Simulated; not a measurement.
# Cost against accuracy in the optics of Bi2TeS2 (model structure)

How far do the settings move the optical read-outs of Bi2TeS2 (model structure)? The structure is a model built here, which may or may not match a known phase.

Program: an electronic-structure code. Level of theory: DFT, PBE, plane-wave PAW, default files, scalar-relativistic, independent-particle optical response without local fields. Results are calculated unless marked as measured.

Most raw output is cut from this account.

## 1. Starting point

The cell holds 5 atoms: 2 Bi, 1 Te and 2 S. Its edges and angles: a = 4.015 Å, b = 4.015 Å, c = 37.419 Å, α = 90.0°, β = 90.0°, γ = 60.0°. All Se replaced by S in a single layer of Bi2TeSe2. Vacuum lies along c. The height across the vacuum is the one that the program set for its solve, not the one typed.

## 2. Relaxation

Spectra hang on bond lengths, so the cell is first brought to its minimum.

This step: DFT, PBE, plane-wave PAW, default files, scalar-relativistic, relaxation.

File input.yaml:

```yaml
crystal:
  lattice:
    - [4.01543175, 0.0, 0.0]
    - [2.00771588, 3.4774659, 0.0]
    - [0.0, 0.0, 23.09388827]
  atoms:
    - { symbol: Bi, position: [0.33333333, 0.33333333, 0.42160734] }
    - { symbol: Bi, position: [0.66666667, 0.66666667, 0.57839266] }
    - { symbol: Te, position: [0.0, 0.0, 0.5] }
    - { symbol: S, position: [0.33333333, 0.33333333, 0.64743536] }
    - { symbol: S, position: [0.66666667, 0.66666667, 0.35256464] }
  periodic: [true, true, false]
kpoints:
  mp_grid: { grid: [8, 8, 1] }
scf:
  occupations: { method: fermi_dirac, width: 0.05 }
hamiltonian:
  xc: pbe
  pseudopotentials: { kind: paw }
output:
  forces: true
  stress: true
relax:
  f_tol: 0.02
  max_steps: 50
  cell: {}
```

On the command line:

```
> dft run input.yaml --threads 4 --pin off --max-ram 8192MiB --backend cpu --events-out ev --progress --plain --runs-dir out
```

It took 19 s on 4 threads of Intel Xeon Platinum 8488C (Sapphire Rapids), shared host; peak memory 1.1 GiB; 66 s of CPU time.

With the open boundary the program solves in a cell lengthened to 37.4 Å along the normal; volumes below are of that cell.

Relaxation path:

| step | energy less that of the first step (eV) | largest force component (eV/Å) | volume (Å³) |
| --- | --- | --- | --- |
| 1 | 0.0000 | 3.5717 | 522.51 |
| 2 | -0.9832 | 0.9103 | 531.71 |
| 3 | -1.3202 | 0.3152 | 545.26 |
| 4 | -1.3701 | 0.0691 | 563.79 |
| 5 | -1.3729 | 0.0087 | 569.28 |
| 6* | -1.3746 | 0.0088 | 569.28 |

Relaxation steps marked * repeat the geometry before them on a plane-wave basis chosen anew for their cell, so energy and pressure can jump there.

The run keeps the 12 symmetry operations that it works with, so distortions that break them were not tested.

| cell as run | before | after | change |
| --- | --- | --- | --- |
| a (Å) | 4.015 | 4.191 | +4.4 % |
| b (Å) | 4.015 | 4.191 | +4.4 % |

The atoms that moved most (Å, along periodic axes as changes of fractional coordinates times the final cell, across vacuum about the mean position):

| atom | dx | dy | dz | length |
| --- | --- | --- | --- | --- |
| Bi2 | 0.000 | 0.000 | 0.369 | 0.369 |
| Bi1 | 0.000 | 0.000 | -0.369 | 0.369 |
| S4 | 0.000 | 0.000 | 0.123 | 0.123 |
| S5 | 0.000 | 0.000 | -0.123 | 0.123 |

Final coordinates:

```xyz
5
Lattice="4.1913 0.0000 0.0000 2.0957 3.6298 0.0000 0.0000 0.0000 37.4194" Properties=species:S:1:pos:R:3
Bi    2.0957    1.2099    9.3671
Bi    4.1913    2.4199   13.7268
Te    0.0000    0.0000   11.5469
S     2.0957    1.2099   15.0747
S     4.1913    2.4199    8.0191
```

The relaxation ends with a largest force component of 0.0088 eV/Å.

## 3. Spectrum

The spectrum is a sum over vertical transitions between filled and empty bands at the fixed density, so many empty bands are needed.

This step: DFT, PBE, plane-wave PAW, default files, scalar-relativistic, independent-particle optical response without local fields.

File input.yaml:

```yaml
crystal:
  lattice:
    - [4.1913125493, -3.0e-09, 0.0]
    - [2.0956562773, 3.6297831414, 0.0]
    - [0.0, 0.0, 22.06]
  atoms:
    - { symbol: Bi, position: [0.3333333333, 0.3333333333, 0.4011862386] }
    - { symbol: Bi, position: [0.6666666667, 0.6666666667, 0.5988137614] }
    - { symbol: Te, position: [0.0, 0.0, 0.5] }
    - { symbol: S, position: [0.3333333333, 0.3333333333, 0.6599181529] }
    - { symbol: S, position: [0.6666666667, 0.6666666667, 0.3400818471] }
kpoints:
  mp_grid: { grid: [7, 7, 1] }
scf:
  occupations: { method: fixed }
hamiltonian:
  xc: pbe
  pseudopotentials: { kind: paw }
output:
  optics:
    e_range: [0, 12]
    de: 0.05
    sigma: 0.15
    nscf_kmesh: { grid: [12, 12, 1] }
    bands: { spectra_wanted_up_to: 12 }
```

The job ended after 33 s (4 threads; peak memory 1.3 GiB; 1.9 min of CPU time).

Numbers from this step:

* static polarisability along x: 15.20 Å
* onset (0.5 % absorbance, or the direct gap if higher): 1.234 eV
* strongest absorbance peak: 2.024 eV
* peak absorbance: 29.14 %
* least direct gap on the mesh: 1.234 eV
* bands summed: 83
* spectra valid up to: 17.24 eV
* program's estimate of the k-sum error in Im epsilon: 0.11 %
* electrons in the f-sum: 33.14

The absorbance of the free sheet, E ∥ x or y has structure finer than the step of the table below, so its rows give means over 0.25 eV, whole bins alone (the curve runs from 0 to 12 eV). Peaks (eV: height): 2.000: 29.0, 2.750: 29.1, 7.400: 15.2.

The absorbance of the free sheet, E ∥ x or y by photon energy; means over each step:

| photon energy (eV) | absorbance of the free sheet, E ∥ x or y (%) |
| --- | --- |
| 0.75 | 1.4e-4 |
| 1.00 | 0.0979 |
| 1.25 | 2.43 |
| 1.50 | 10.2 |
| 1.75 | 16.6 |
| 2.00 | 27.4 |
| 2.25 | 23.4 |
| 2.50 | 24.1 |
| 2.75 | 28.4 |
| 3.00 | 25.0 |
| 3.25 | 22.4 |
| 3.50 | 20.8 |
| 3.75 | 21.1 |
| 4.00 | 12.4 |
| 4.25 | 11.1 |
| 4.50 | 11.9 |
| 4.75 | 10.3 |
| 5.00 | 11.9 |
| 5.25 | 11.7 |
| 5.50 | 11.1 |
| 5.75 | 11.8 |
| 6.00 | 12.5 |
| 6.25 | 10.5 |
| 6.50 | 8.63 |
| 6.75 | 9.09 |
| 7.00 | 11.3 |
| 7.25 | 14.1 |
| 7.50 | 14.9 |
| 7.75 | 13.1 |
| 8.00 | 11.1 |
| 8.25 | 9.32 |
| 8.50 | 10.0 |
| 8.75 | 9.34 |
| 9.00 | 8.57 |
| 9.25 | 8.09 |
| 9.50 | 7.61 |
| 9.75 | 7.38 |
| 10.00 | 8.20 |
| 10.25 | 8.52 |
| 10.50 | 8.71 |
| 10.75 | 9.06 |
| 11.00 | 9.18 |
| 11.25 | 8.45 |
| 11.50 | 6.87 |
| 11.75 | 5.53 |

## 4. Spin-orbit coupling

Spin-orbit coupling splits p, d and f bands, most on heavy atoms, and doubles the states to solve for.

This step: DFT, PBE, plane-wave PAW, default files, with spin-orbit coupling, independent-particle optical response without local fields.

Changes to input.yaml since step 3:

```diff
@@ -17,3 +17,6 @@
   xc: pbe
-  pseudopotentials: { kind: paw }
+  pseudopotentials: { kind: paw_fr }
+magnetization:
+  noncollinear: true
+  spin_orbit: true
 output:
```

Wall time 6.1 min (4 threads); peak memory 3 GiB; 19 min of CPU time.

Numbers from this step:

| Quantity | Value |
| --- | --- |
| static polarisability along x | 26.88 Å |
| onset (0.5 % absorbance, or the direct gap if higher) | 0.1985 eV |
| strongest absorbance peak | 3.413 eV |
| peak absorbance | 21.68 % |
| least direct gap on the mesh | 0.1985 eV |
| bands summed | 167 |
| spectra valid up to | 17.37 eV |
| program's estimate of the k-sum error in Im epsilon | 0.06 % |
| electrons in the f-sum | 32.99 |

The absorbance of the free sheet has structure finer than the step of the table below, so its rows give means over 0.25 eV, whole bins alone (the curve runs from 0 to 12 eV). Peaks (eV: height): base run 2.000: 29.0, 2.750: 29.1, 7.400: 15.2; spin-orbit coupling 1.650: 20.9, 3.400: 21.7, 5.050: 12.5, 7.600: 13.6.

The runs together. Table of absorbance of the free sheet by photon energy; means over each step:

| photon energy (eV) | base run (%) | spin-orbit coupling (%) |
| --- | --- | --- |
| 0.25 | 0 | 0.844 |
| 0.50 | 0 | 1.91 |
| 0.75 | 1.4e-4 | 5.02 |
| 1.00 | 0.0979 | 7.55 |
| 1.25 | 2.43 | 12.5 |
| 1.50 | 10.2 | 19.1 |
| 1.75 | 16.6 | 19.6 |
| 2.00 | 27.4 | 17.2 |
| 2.25 | 23.4 | 16.5 |
| 2.50 | 24.1 | 17.1 |
| 2.75 | 28.4 | 20.0 |
| 3.00 | 25.0 | 20.5 |
| 3.25 | 22.4 | 20.2 |
| 3.50 | 20.8 | 20.9 |
| 3.75 | 21.1 | 19.6 |
| 4.00 | 12.4 | 19.7 |
| 4.25 | 11.1 | 14.5 |
| 4.50 | 11.9 | 11.4 |
| 4.75 | 10.3 | 9.49 |
| 5.00 | 11.9 | 11.9 |
| 5.25 | 11.7 | 11.8 |
| 5.50 | 11.1 | 11.7 |
| 5.75 | 11.8 | 12.2 |
| 6.00 | 12.5 | 11.2 |
| 6.25 | 10.5 | 9.73 |
| 6.50 | 8.63 | 9.09 |
| 6.75 | 9.09 | 10.1 |
| 7.00 | 11.3 | 12.6 |
| 7.25 | 14.1 | 12.5 |
| 7.50 | 14.9 | 12.9 |
| 7.75 | 13.1 | 12.8 |
| 8.00 | 11.1 | 11.7 |
| 8.25 | 9.32 | 10.7 |
| 8.50 | 10.0 | 9.77 |
| 8.75 | 9.34 | 9.61 |
| 9.00 | 8.57 | 8.96 |
| 9.25 | 8.09 | 8.58 |
| 9.50 | 7.61 | 8.53 |
| 9.75 | 7.38 | 8.07 |
| 10.00 | 8.20 | 8.37 |
| 10.25 | 8.52 | 8.26 |
| 10.50 | 8.71 | 8.63 |
| 10.75 | 9.06 | 9.01 |
| 11.00 | 9.18 | 9.24 |
| 11.25 | 8.45 | 8.50 |
| 11.50 | 6.87 | 7.37 |
| 11.75 | 5.53 | 6.37 |

The static polarisability goes from 15.2 to 26.9 Å, the least direct gap goes from 1.23 to 0.198 eV, the onset goes from 1.23 to 0.198 eV and the strongest peak, at 2.02 eV before, now lies at 3.41 eV, at 11 times the base run's time.

## 5. Scissors of 0.5 eV

The gap is opened by hand; the transitions move up and the static response falls.

This step: DFT, PBE, plane-wave PAW, default files, scalar-relativistic, independent-particle optical response without local fields.

Changes to input.yaml since step 4:

```diff
@@ -17,6 +17,3 @@
   xc: pbe
-  pseudopotentials: { kind: paw_fr }
-magnetization:
-  noncollinear: true
-  spin_orbit: true
+  pseudopotentials: { kind: paw }
 output:
@@ -26,2 +23,3 @@
     sigma: 0.15
+    scissors: 0.5
     nscf_kmesh: { grid: [12, 12, 1] }
```

It took 29 s on 4 threads; peak memory 1.3 GiB.

This step gave:

| Quantity | Value |
| --- | --- |
| static polarisability along x | 12.65 Å |
| onset (0.5 % absorbance, or the direct gap if higher) | 1.734 eV |
| strongest absorbance peak | 2.522 eV |
| peak absorbance | 33.31 % |
| least direct gap on the mesh | 1.734 eV |
| bands summed | 80 |
| spectra valid up to | 17.29 eV |
| program's estimate of the k-sum error in Im epsilon | 0.11 % |
| electrons in the f-sum | 32.61 |

The absorbance of the free sheet has structure finer than the step of the table below, so its rows give means over 0.25 eV, whole bins alone (the curve runs from 0 to 12 eV). Peaks (eV: height): base run 2.000: 29.0, 2.750: 29.1, 7.400: 15.2; scissors of 0.5 eV 2.500: 33.2, 3.250: 32.3, 7.900: 16.0.

The runs together. The absorbance of the free sheet by photon energy; means over each step:

| photon energy (eV) | base run (%) | scissors of 0.5 eV (%) |
| --- | --- | --- |
| 0.75 | 1.4e-4 | 0 |
| 1.00 | 0.0979 | 0 |
| 1.25 | 2.43 | 2.1e-4 |
| 1.50 | 10.2 | 0.142 |
| 1.75 | 16.6 | 3.29 |
| 2.00 | 27.4 | 12.9 |
| 2.25 | 23.4 | 20.1 |
| 2.50 | 24.1 | 31.4 |
| 2.75 | 28.4 | 27.0 |
| 3.00 | 25.0 | 27.3 |
| 3.25 | 22.4 | 31.6 |
| 3.50 | 20.8 | 27.8 |
| 3.75 | 21.1 | 24.8 |
| 4.00 | 12.4 | 22.9 |
| 4.25 | 11.1 | 23.1 |
| 4.50 | 11.9 | 13.7 |
| 4.75 | 10.3 | 12.2 |
| 5.00 | 11.9 | 13.0 |
| 5.25 | 11.7 | 11.3 |
| 5.50 | 11.1 | 12.9 |
| 5.75 | 11.8 | 12.7 |
| 6.00 | 12.5 | 11.9 |
| 6.25 | 10.5 | 12.7 |
| 6.50 | 8.63 | 13.4 |
| 6.75 | 9.09 | 11.3 |
| 7.00 | 11.3 | 9.22 |
| 7.25 | 14.1 | 9.69 |
| 7.50 | 14.9 | 12.0 |
| 7.75 | 13.1 | 15.0 |
| 8.00 | 11.1 | 15.7 |
| 8.25 | 9.32 | 13.8 |
| 8.50 | 10.0 | 11.7 |
| 8.75 | 9.34 | 9.82 |
| 9.00 | 8.57 | 10.6 |
| 9.25 | 8.09 | 9.81 |
| 9.50 | 7.61 | 8.99 |
| 9.75 | 7.38 | 8.49 |
| 10.00 | 8.20 | 7.97 |
| 10.25 | 8.52 | 7.73 |
| 10.50 | 8.71 | 8.57 |
| 10.75 | 9.06 | 8.89 |
| 11.00 | 9.18 | 9.08 |
| 11.25 | 8.45 | 9.44 |
| 11.50 | 6.87 | 9.55 |
| 11.75 | 5.53 | 8.79 |

The static polarisability goes from 15.2 to 12.6 Å, the least direct gap goes from 1.23 to 1.73 eV, the onset goes from 1.23 to 1.73 eV and the strongest peak goes from 2.02 to 2.52 eV, at about the same cost.

## 6. One more variant

In this try the input is made faulty on purpose, to show what that does.

Changes to input.yaml since step 5:

```diff
@@ -15,2 +15,3 @@
   occupations: { method: fixed }
+  max_iter: 60
 hamiltonian:
@@ -23,4 +24,4 @@
     sigma: 0.15
-    scissors: 0.5
-    nscf_kmesh: { grid: [12, 12, 1] }
+    nscf_kmesh: { grid: [1, 1, 1] }
     bands: { spectra_wanted_up_to: 12 }
+    kdotp_interpolation: "off"
```

The job ended after 3.3 s (4 threads; peak memory 0.76 GiB; 10 s of CPU time).

The run finished. A setting was moved off its sound value on purpose, so it serves as a test and not as the result.

The fault put into the input: one k-point with the interpolation off (output.optics.kdotp_interpolation = "off" and output.optics.nscf_kmesh.grid = [1, 1, 1]).

The cure is to go back to the base run's input.

The static polarisability goes from 15.2 to 97.8 Å and the least direct gap stays at 1.23 eV, in 9.8 % of the base run's time.

The absorbance of the free sheet has structure finer than the step of the table below, so its rows give means over 0.25 eV, whole bins alone (the curve runs from 0 to 12 eV). Peaks (eV: height): sound run 2.000: 29.0, 2.750: 29.1, 7.400: 15.2; this run 1.250: 42.6, 2.050: 48.3, 2.850: 45.3, 3.700: 48.8, 4.600: 40.8, 7.250: 44.3, 8.850: 41.9.

The runs together. Table of absorbance of the free sheet by photon energy; means over each step:

| photon energy (eV) | sound run (%) | this run (%) |
| --- | --- | --- |
| 0.50 | 0 | 0 |
| 0.75 | 1.4e-4 | 0.146 |
| 1.00 | 0.0979 | 15.7 |
| 1.25 | 2.43 | 39.8 |
| 1.50 | 10.2 | 14.6 |
| 1.75 | 16.6 | 3.88 |
| 2.00 | 27.4 | 39.2 |
| 2.25 | 23.4 | 24.3 |
| 2.50 | 24.1 | 1.93 |
| 2.75 | 28.4 | 30.1 |
| 3.00 | 25.0 | 28.4 |
| 3.25 | 22.4 | 1.45 |
| 3.50 | 20.8 | 17.0 |
| 3.75 | 21.1 | 44.1 |
| 4.00 | 12.4 | 11.4 |
| 4.25 | 11.1 | 3.06 |
| 4.50 | 11.9 | 30.1 |
| 4.75 | 10.3 | 22.5 |
| 5.00 | 11.9 | 0.742 |
| 5.25 | 11.7 | 0.0790 |
| 5.50 | 11.1 | 7.33 |
| 5.75 | 11.8 | 28.1 |
| 6.00 | 12.5 | 9.33 |
| 6.25 | 10.5 | 0.0777 |
| 6.50 | 8.63 | 0.00641 |
| 6.75 | 9.09 | 0.0971 |
| 7.00 | 11.3 | 11.0 |
| 7.25 | 14.1 | 39.4 |
| 7.50 | 14.9 | 15.1 |
| 7.75 | 13.1 | 1.03 |
| 8.00 | 11.1 | 2.04 |
| 8.25 | 9.32 | 0.683 |
| 8.50 | 10.0 | 1.65 |
| 8.75 | 9.34 | 27.8 |
| 9.00 | 8.57 | 26.4 |
| 9.25 | 8.09 | 2.08 |
| 9.50 | 7.61 | 11.2 |
| 9.75 | 7.38 | 7.87 |
| 10.00 | 8.20 | 8.62 |
| 10.25 | 8.52 | 21.9 |
| 10.50 | 8.71 | 34.4 |
| 10.75 | 9.06 | 13.8 |
| 11.00 | 9.18 | 9.12 |
| 11.25 | 8.45 | 8.65 |
| 11.50 | 6.87 | 6.10 |
| 11.75 | 5.53 | 1.95 |

## 7. Biaxial strain, x -4.0 %, y -4.0 %

Deforming the cell changes overlaps and with them gaps and oscillator strengths.

Changes to input.yaml since step 6:

```diff
@@ -2,4 +2,4 @@
   lattice:
-    - [4.1913125493, -3.0e-09, 0.0]
-    - [2.0956562773, 3.6297831414, 0.0]
+    - [4.0236600473, -2.9e-09, 0.0]
+    - [2.0118300262, 3.4845918157, 0.0]
     - [0.0, 0.0, 22.06]
@@ -12,6 +12,5 @@
 kpoints:
-  mp_grid: { grid: [7, 7, 1] }
+  mp_grid: { grid: [8, 8, 1] }
 scf:
   occupations: { method: fixed }
-  max_iter: 60
 hamiltonian:
@@ -24,4 +23,3 @@
     sigma: 0.15
-    nscf_kmesh: { grid: [1, 1, 1] }
+    nscf_kmesh: { grid: [12, 12, 1] }
     bands: { spectra_wanted_up_to: 12 }
-    kdotp_interpolation: "off"
```

It took 28 s on 4 threads; peak memory 1.4 GiB.

Read-outs, printed or worked out from the files:

| Quantity | Value |
| --- | --- |
| static polarisability along x | 14.92 Å |
| onset (0.5 % absorbance, or the direct gap if higher) | 1.313 eV |
| strongest absorbance peak | 2.073 eV |
| peak absorbance | 29.44 % |
| least direct gap on the mesh | 1.313 eV |
| bands summed | 81 |
| spectra valid up to | 17.46 eV |
| program's estimate of the k-sum error in Im epsilon | 0.04 % |
| electrons in the f-sum | 33.47 |

The atoms keep their fractional positions in the strained cell; they aren't relaxed.

(Part 1 of 2 ends here.)

[Logs are printed without paths, hosts, clocks, repeated set-up lines and the standing remarks that a program may print on its own settings, such as how far it seeks lower states.]

[Hosts, paths, dates, database ids (printed as entryN), source tags and the programs' standing remarks are cut or masked in the printed files.]
